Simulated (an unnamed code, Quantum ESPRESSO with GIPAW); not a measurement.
**SrC2: NMR parameters from first principles**

The task is to compute the NMR parameters of SrC2 site by site.

Method: DFT, PBE, plane-wave PAW (pslibrary 1.0.0 recipes), scalar-relativistic, GIPAW; a patched development version of the program, in Quantum ESPRESSO with GIPAW 8.0dev (patched build).

### 1. The starting structure

Symmetry: I4/mmm, No. 139, tetragonal system. Conventional cell: a = 4.114 Å, b = 4.114 Å, c = 6.766 Å, α = 90.00°, β = 90.00°, γ = 90.00°. Nearest to Sr lie 10 C at 2.75 to 2.98 Å. C has 1 C at 1.26 Å and 5 Sr at 2.75 to 2.98 Å nearest. Farther neighbours are not listed.

The cell is an entry of the Crystallography Open Database; it need not be the form that is stable at ambient conditions.

This structure had its atoms relaxed beforehand (DFT, PBE, plane-wave PAW, default files (PAW set soft_2), scalar-relativistic, the unnamed code), starting from the database entry, since shieldings follow bond lengths closely.

### 2. Self-consistent run

The shielding is a linear response of the occupied states, which this run provides. It is converged far beyond what an energy needs, since the response uses the wavefunctions themselves. No empty states are asked for: the response is solved without them. The mesh has a spacing of 0.31 Å⁻¹ at most. The PAW files were made with ld1.x from the pslibrary 1.0.0 recipes, with GIPAW reconstruction switched on.

Input file scf.in:

```
&control
  calculation = 'scf'
  prefix = 'x'
  outdir = './tmp/'
  pseudo_dir = './'
/
&system
  ibrav = 0
  nat = 3
  ntyp = 2
  ecutwfc = 55
  ecutrho = 330
  nbnd = 9
/
&electrons
  conv_thr = 1.0d-10
  mixing_beta = 0.7
  electron_maxstep = 100
/
ATOMIC_SPECIES
  Sr 87.620 Sr.pbe-spn-kjpaw_psl.1.0.0-gipaw.UPF
  C 12.011 C.pbe-n-kjpaw_psl.1.0.0-gipaw.UPF
CELL_PARAMETERS angstrom
  -2.05715000 2.05715000 3.38300000
  2.05715000 -2.05715000 3.38300000
  2.05715000 2.05715000 -3.38300000
ATOMIC_POSITIONS crystal
  Sr 0.00000000 0.00000000 0.00000000
  C 0.59313837 0.59313837 -0.00000000
  C 0.40686163 0.40686163 -0.00000000
K_POINTS automatic
  7 7 7 0 0 0
```

Launch:

```bash
$ mpirun -np 2 pw.x -nk 2 -in scf.in > scf.out
```

What it wrote:

```text
using ibrav=0 with symmetry is DISCOURAGED, use correct ibrav instead

     bravais-lattice index     =            0
     lattice parameter (alat)  =       8.4317  a.u.
     unit-cell volume          =     386.4475 (a.u.)^3
     number of atoms/cell      =            3
     number of atomic types    =            2
     number of electrons       =        18.00
     number of Kohn-Sham states=            9
     kinetic-energy cutoff     =      55.0000  Ry
     charge density cutoff     =     330.0000  Ry
     scf convergence threshold =      1.0E-10
     mixing beta               =       0.7000
     number of iterations used =            8  plain     mixing
     Exchange-correlation= SLA-PW-PBX-PBC
                           (   1   4   3   4   0   0   0)
[...]
Sr               10.00    87.62000     Sr( 1.00)
     C                 4.00    12.01100     C ( 1.00)

     16 Sym. Ops., with inversion, found
[...]
number of k points=    40
[...]
Dense  grid:    39133 G-vectors     FFT dimensions: (  50,  50,  50)

     Smooth grid:    21275 G-vectors     FFT dimensions: (  40,  40,  40)

     Check: negative core charge=   -0.000007

     Initial potential from superposition of free atoms

     starting charge      17.9923, renormalised to      18.0000
     Starting wfcs are   16 randomized atomic wfcs

     Self-consistent Calculation

     iteration #  1     ecut=    55.00 Ry     beta= 0.70
     Davidson diagonalization with overlap
     ethr =  1.00E-02,  avg # of iterations =  2.0

     total energy              =    -296.89729360 Ry
     estimated scf accuracy    <       0.61767209 Ry

     iteration #  2     ecut=    55.00 Ry     beta= 0.70
     Davidson diagonalization with overlap
     ethr =  3.43E-03,  avg # of iterations =  3.3

     total energy              =    -297.07651565 Ry
     estimated scf accuracy    <       0.23202080 Ry

     iteration #  3     ecut=    55.00 Ry     beta= 0.70
     Davidson diagonalization with overlap
     ethr =  1.29E-03,  avg # of iterations =  2.0

     total energy              =    -297.12162583 Ry
     estimated scf accuracy    <       0.00271906 Ry

[...]
total energy              =    -297.12546359 Ry
[...]
iteration # 10     ecut=    55.00 Ry     beta= 0.70
     Davidson diagonalization with overlap
     ethr =  1.32E-12,  avg # of iterations =  6.6

     total energy              =    -297.12546360 Ry
     estimated scf accuracy    <          7.3E-10 Ry

     iteration # 11     ecut=    55.00 Ry     beta= 0.70
     Davidson diagonalization with overlap
     ethr =  1.32E-12,  avg # of iterations =  2.9

     End of self-consistent calculation
     [one-electron energies left out]

!    total energy              =    -297.12546360 Ry
     total all-electron energy =     -6511.512890 Ry
     estimated scf accuracy    <          5.8E-12 Ry

     The total energy is the sum of the following terms:
     one-electron contribution =     -16.92951053 Ry
     hartree contribution      =      16.05605902 Ry
     xc contribution           =     -27.46010477 Ry
     ewald contribution        =     -64.78473513 Ry
     one-center paw contrib.   =    -204.00717219 Ry

     convergence has been achieved in  11 iterations
[...]
JOB DONE.
```

It converged in 11 cycles to an estimated accuracy of 6e-12 Ry, on 40 irreducible k-points.

### 3. GIPAW: job nmr

The job finds the current that a weak uniform field induces (applied as a long wave, q_gipaw) and the field that this current makes at each nucleus. On atoms with p or d valence electrons much of the paramagnetic part arises close to the nucleus, where the PAW partial waves rebuild the true states. pawproj makes the reconstruction use the PAW data sets' own projectors.

Input file nmr.in:

```
&inputgipaw
  job = 'nmr'
  prefix = 'x'
  tmp_dir = './tmp/'
  restart_mode = 'from_scratch'
  verbosity = 'low'
  q_gipaw = 0.01
  spline_ps = .true.
  conv_threshold = 1.0d-14
  use_nmr_macroscopic_shape = .true.
  pawproj(1) = .true.
  pawproj(2) = .true.
/
```

Launch:

```bash
$ mpirun -np 2 gipaw.x -nk 2 -in nmr.in > nmr.out
```

What it wrote:

```text
[banner, memory and clock lines left out]
[a note of our patched build left out]

     Parallelizing q-star over 1 images

     IMPORTANT: XC functional enforced from input :
     Exchange-correlation= PBE
                           (   1   4   3   4   0   0   0)
     Any further DFT definition will be discarded
     Please, verify this is what you really want

     Check: negative core charge=   -0.000007
[...]
projs nearly linearly dependent: l=0  n1,n2= 1, 2  s=  0.99266918
[...]
alpha_pv=     66.3555 eV

     spline_ps is .false., expect some extrapolation errors

     q-space interpolation up to    66.00 Rydberg

     GIPAW job: nmr
     NMR macroscopic correction: yes
             0.6667          0.0000          0.0000
             0.0000          0.6667          0.0000
             0.0000          0.0000          0.6667
[...]
Computing the magnetic susceptibility     isolve=0    ethr=  0.1000E-13
     Starting from scratch
     k-point #    1 of    20      pool #  1
[...]
End of magnetic susceptibility calculation

     f-sum rule (1st term):
           -19.4897         -0.0000         -0.0000
            -0.0000        -19.4897         -0.0000
            -0.0000         -0.0000        -19.4634

     f-sum rule (2nd term):
            -0.1334         -0.0000         -0.0000
             0.0000         -0.1334          0.0000
             0.0000          0.0000         -0.1599

     f-sum rule (should be   -19.6228):
           -19.6231         -0.0000         -0.0000
            -0.0000        -19.6231         -0.0000
            -0.0000         -0.0000        -19.6233

[... susceptibilities left out ...]
     Contributions to the NMR chemical shifts: -------------------------------

     Macroscopic shape contribution in ppm:                    4.96
             3.7180          0.0000          0.0000
             0.0000          3.7180          0.0000
             0.0000          0.0000          7.4450

     Core contribution in ppm:

     Atom  1  Sr  pos: (  0.000000  0.000000  0.000000)  core sigma:        3441.03
     Atom  2  C   pos: (  0.000000 -0.000000  0.899435)  core sigma:         200.51
     Atom  3  C   pos: (  0.000000  0.000000  0.616965)  core sigma:         200.51

     Bare contribution in ppm:

     Atom  1  Sr  pos: (  0.000000  0.000000  0.000000)  bare sigma:          92.36
[...]
Atom  2  C   pos: (  0.000000 -0.000000  0.899435)  bare sigma:        -107.56
[...]
Atom  3  C   pos: (  0.000000  0.000000  0.616965)  bare sigma:        -107.56
[...]
Diamagnetic contribution in ppm:

     Atom  1  Sr  pos: (  0.000000  0.000000  0.000000)  dia sigma:         -26.46
[...]
Atom  2  C   pos: (  0.000000 -0.000000  0.899435)  dia sigma:           4.36
[...]
Atom  3  C   pos: (  0.000000  0.000000  0.616965)  dia sigma:           4.36
[...]
Paramagnetic contribution in ppm:

     Atom  1  Sr  pos: (  0.000000  0.000000  0.000000)  para sigma:       -1605.57
[...]
Atom  2  C   pos: (  0.000000 -0.000000  0.899435)  para sigma:        -138.16
[...]
Atom  3  C   pos: (  0.000000  0.000000  0.616965)  para sigma:        -138.16
[...]
Paramagnetic US occ-occ contribution in ppm:

     Atom  1  Sr  pos: (  0.000000  0.000000  0.000000)  para_oo sigma:          -0.48
[...]
Atom  2  C   pos: (  0.000000 -0.000000  0.899435)  para_oo sigma:          -0.50
[...]
Atom  3  C   pos: (  0.000000  0.000000  0.616965)  para_oo sigma:          -0.50
[...]
Paramagnetic US L_R Q_R contribution in ppm:

     Atom  1  Sr  pos: (  0.000000  0.000000  0.000000)  para_lq sigma:         813.86
[...]
Atom  2  C   pos: (  0.000000 -0.000000  0.899435)  para_lq sigma:         -21.53
[...]
Atom  3  C   pos: (  0.000000  0.000000  0.616965)  para_lq sigma:         -21.53
[...]
Total NMR chemical shifts in ppm: ---------------------------------------
     (adopting the Simpson convention for anisotropy and asymmetry)-----------

     Atom  1  Sr  pos: (  0.000000  0.000000  0.000000)  Total sigma:        2719.70
          2700.8904         -0.0000         -0.0000
            -0.0000       2700.8904         -0.0000
            -0.0000         -0.0000       2757.3157

     Sr      1    anisotropy:     56.43    eta:    0.0000
[...]
Atom  2  C   pos: (  0.000000 -0.000000  0.899435)  Total sigma:         -57.92
          -182.5367         -0.0000          0.0000
             0.0000       -182.5367          0.0000
             0.0000          0.0000        191.3242

     C       2    anisotropy:    373.86    eta:    0.0000
[...]
Atom  3  C   pos: (  0.000000  0.000000  0.616965)  Total sigma:         -57.92
[... its tensor is left out ...]
```

The f-sum rule is met to 5.0e-4 of 19.6 (0.003 %). Converged shieldings require that this miss be small, but a small miss does not prove them.

From the symmetric part of each tensor, with principal values σ11 ≤ σ22 ≤ σ33: σ_iso is their mean, the span is σ33 − σ11 and the skew 3(σ_iso − σ22)/span. (gipaw.x prints an anisotropy in another convention.)

```tsv
site	atom no.	atoms in cell	σ_iso (ppm)	span (ppm)	skew
Sr	1	1	2715	53	1.00
C	2	2	-62.9	370.1	1.00
```

The printed totals hold a macroscopic shape term of 5.0 ppm, which is taken off the shieldings here and below (some reference lines add a sphere's term back, as they say). It is the term of a spherical sample, from the valence susceptibility, a rough estimate, since the susceptibility converges slowly and lacks part of the PAW terms. Differences within the crystal don't depend on it, but shieldings of different compounds can't be compared to better than a few ppm without it.

An axis of order three or more runs through Sr and C, so two principal values coincide and the skew is ±1. In this run the largest span is that of C (site symmetry 4mm), with principal values -186.3, -186.3 and 183.9 ppm. On C the most shielded direction lies along its short bond to C: a field along the bond can't mix the bonding orbital with those across it, so the paramagnetic term is smallest there.

How the isotropic values are made up (ppm). The core part is that of the free atom's core; bare is the current of the smooth valence states; the last two are what the PAW spheres add to the diamagnetic and the paramagnetic current:

```tsv
site	core	bare	reconstruction, dia	reconstruction, para
Sr	3441.0	92.4	-26.5	-792.2
C	200.5	-107.6	4.4	-160.2
```

### 4. Field gradients

87Sr has a quadrupole moment, which couples to the field gradient and broadens the lines. The gradient is a property of the ground-state density and needs no response; it is taken from a second code that counts the whole PAW charge. C_Q = eQV_zz/h, with Q = 0.305 barn for 87Sr.

This step: DFT, PBE, plane-wave PAW, default files (PAW set soft_2), scalar-relativistic, field gradients (unnamed code), on the same atoms.

Input file input.yaml:

```yaml
crystal:
  lattice:
    - [-2.05715, 2.05715, 3.383]
    - [2.05715, -2.05715, 3.383]
    - [2.05715, 2.05715, -3.383]
  atoms:
    - { symbol: Sr, position: [0.0, 0.0, 0.0] }
    - { symbol: C, position: [0.5931383688, 0.5931383688, 0.0] }
    - { symbol: C, position: [0.4068616312, 0.4068616312, 0.0] }
kpoints:
  mp_grid: { grid: [7, 7, 7] }
scf:
  occupations: { method: fixed }
hamiltonian:
  xc: pbe
output:
  forces: false
  stress: false
  efg: { quadrupole_moments_barn: { Sr: 0.305 } }
```

Launch:

```bash
$ dft run input.yaml --threads 2 --pin off --max-ram 4096MiB --backend cpu --events-out ev --progress --plain --runs-dir out
```

What it wrote:

```text
[... set-up, SCF cycles and energies left out ...]
--- PAW observables at the nuclei: V_zz in 10²¹ V/m², potentials from the cell's mean, atoms counted from 1 ---
  atom   1  Sr V_zz =    -7.361451   η = 0.0000   by run symmetry: allowed   C_q = -54.2897 MHz
  atom   2  C  V_zz =    -6.871682   η = 0.0000   by run symmetry: allowed
  atom   3  C  V_zz =    -6.871682   η = 0.0000   by run symmetry: allowed
[the lines on potentials at the nuclei are left out]
```

Run time: 5.3 s. Hardware: 2 threads; peak memory 0.31 GiB.

The same from gipaw.x, job efg, which warns that it leaves out the neighbours' augmentation charge. V_zz in 10²¹ V/m²:

```tsv
site	unnamed code	gipaw.x	η_Q, first	η_Q, second
Sr	-7.361	-7.124	0.00	0.00
C	-6.872	-7.772	0.00	0.00
```

Among gradients over 0.05 the ratio is farthest from one on C, by 13 %; the first column is used below.

Among nuclei of half-integer spin the second-order effect is largest for 87Sr on Sr (spin 9/2, C_Q -54.29 MHz): at 9.4 T it moves the centre of gravity of the MAS line by -13521 ppm from δ_iso, and by a quarter of that at twice the field, by δ_Q = −(3/40)(C_Q/ν0)²(1 + η²/3)[I(I+1) − 3/4]/[I²(2I−1)²] × 10⁶ ppm with ν0 = 17.4 MHz. A line so broad is out of reach of MAS and is recorded static.

### 5. From shieldings to shifts

Covalently bonded atoms count as neighbours within 1.18 times the sum of their radii. Otherwise a cation's neighbours lie within 1.2 times its shortest bond (1.3 for large cations, each anion's radius taken off where they differ), and an anion's are the cations that count it.

```tsv
site	atom no.	atoms in cell	surroundings	bonds (Å)	σ_iso (ppm)	C_Q (MHz)	η_Q
Sr	1	1	SrC10	2.75 to 2.98	2715	-54.3	0.00
C	2	2	1 C neighbour	1.260	-62.9	-	-
```

Simulated spectrum: 13C MAS at 15 kHz, 7.05 T (75.5 MHz), lines broadened by 1.5 ppm; the axis counts ppm from the isotropic position of C, as −Δσ; rigid lattice, with dipolar and J couplings left out. Lines over 1.5 % of the strongest (ppm: area): 198.7: 0.13, 0.0: 1.00, -198.7: 0.09, -397.4: 0.03. Spinning sidebands lie 198.7 ppm apart.

Simulated spectrum: 87Sr static powder, 7.05 T (13.1 MHz), central transition to second order, lines broadened by 2504 ppm; the axis counts ppm from the isotropic position of Sr, as −Δσ; rigid lattice, with dipolar and J couplings and satellite transitions left out.

offset (ppm), intensity and a bar:
```
    60113       0.00 
    55296       0.00 
    50478       0.01 
    45661       0.42 #############
    44178       0.71 #####################
    41214       0.41 ############
    36396       0.27 ########
    31578       0.22 #######
    27131       0.19 ######
    22314       0.17 #####
    17496       0.16 #####
    13049       0.15 #####
     8232       0.14 ####
     3414       0.14 ####
    -1404       0.17 #####
    -5851       0.18 #####
   -10668       0.18 #####
   -15486       0.18 #####
   -19933       0.18 #####
   -24750       0.18 #####
   -29568       0.19 ######
   -34015       0.19 ######
   -38833       0.20 ######
   -43650       0.21 ######
   -48468       0.22 ######
   -52915       0.23 #######
   -57732       0.25 #######
   -62550       0.28 ########
   -66997       0.32 #########
   -71815       0.39 ############
   -76632       0.61 ##################
   -79226       1.00 ##############################
   -81079       0.43 #############
   -85897       0.01 
   -90714       0.00 
   -95161       0.00
```

Most prominent maxima (ppm: height): 44178: 0.71, -79226: 1.00.

### 6. Other settings and structures

Each row names what was changed: another cutoff tests the basis; the other centring of the mesh tests the sampling; another cell volume at fixed fractional coordinates shows the pull of bond length; another functional shows how far the paramagnetic term hangs on the exchange-correlation form.

Changes of σ_iso (ppm) against the run above (PBE, cutoffs 55 and 330 Ry, mesh 7×7×7).

```tsv
run	f-sum miss	Sr	C
cutoffs 45 and 330 Ry (coarse on purpose)	6.0e-4	-0.3	+0.1
mesh shifted	4.0e-4	-0.0	-0.0
volume × 0.960	5.0e-4	-36.6	+0.9
BLYP	5.0e-4	-2.7	-3.6
```

The largest move is -36.6 ppm, on Sr, from volume × 0.960.

### 7. What came out

```json
{"13C shielding without shape term": "-62.9 ppm", "87Sr shielding without shape term": "2715 ppm", "87Sr size of C_Q": "54.29 MHz"}
```

13C has one site (1 C neighbour), with isotropic shielding -62.9 ppm (shape term left out). A shift needs a reference, δ = σ_ref − σ, fixed on measured compounds; these shieldings lie outside the range that the measured compounds cover, so none is given. A finer mesh and a higher cutoff were not carried through on these files; the other centring of the mesh moves shieldings by 0.0 ppm at most, a guide to the sampling error. The cheaper run with cutoffs 45 and 330 Ry is off by 0.057 ppm on C, and by 0.27 ppm at most. The largest change with the functional is 3.6 ppm in absolute shielding; part of that drops out once each functional has its own reference line. The scalar-relativistic files are used with non-relativistic response operators, which weighs most on the heavy atoms' own shieldings. This build of gipaw.x prints that it is not audited and that its numbers are no references by themselves. It also reports spline_ps as false although the input sets it; why was not traced. Without spin-orbit coupling, gradients at and beside the heavy atoms are unsure.

[Banner, clock, file and message-heading lines were taken out of the pw.x and gipaw.x logs.]

[Logs are printed without paths, hosts, clocks, repeated set-up lines and the standing remarks that a program may print on its own settings, such as how far it seeks lower states.]

[Hosts, paths, dates, database ids (printed as entryN), source tags and the programs' standing remarks are cut or masked in the printed files.]

[Where no reference line passes its bar on scatter, no shift is given, so a measured shift of this compound may stand uncompared.]
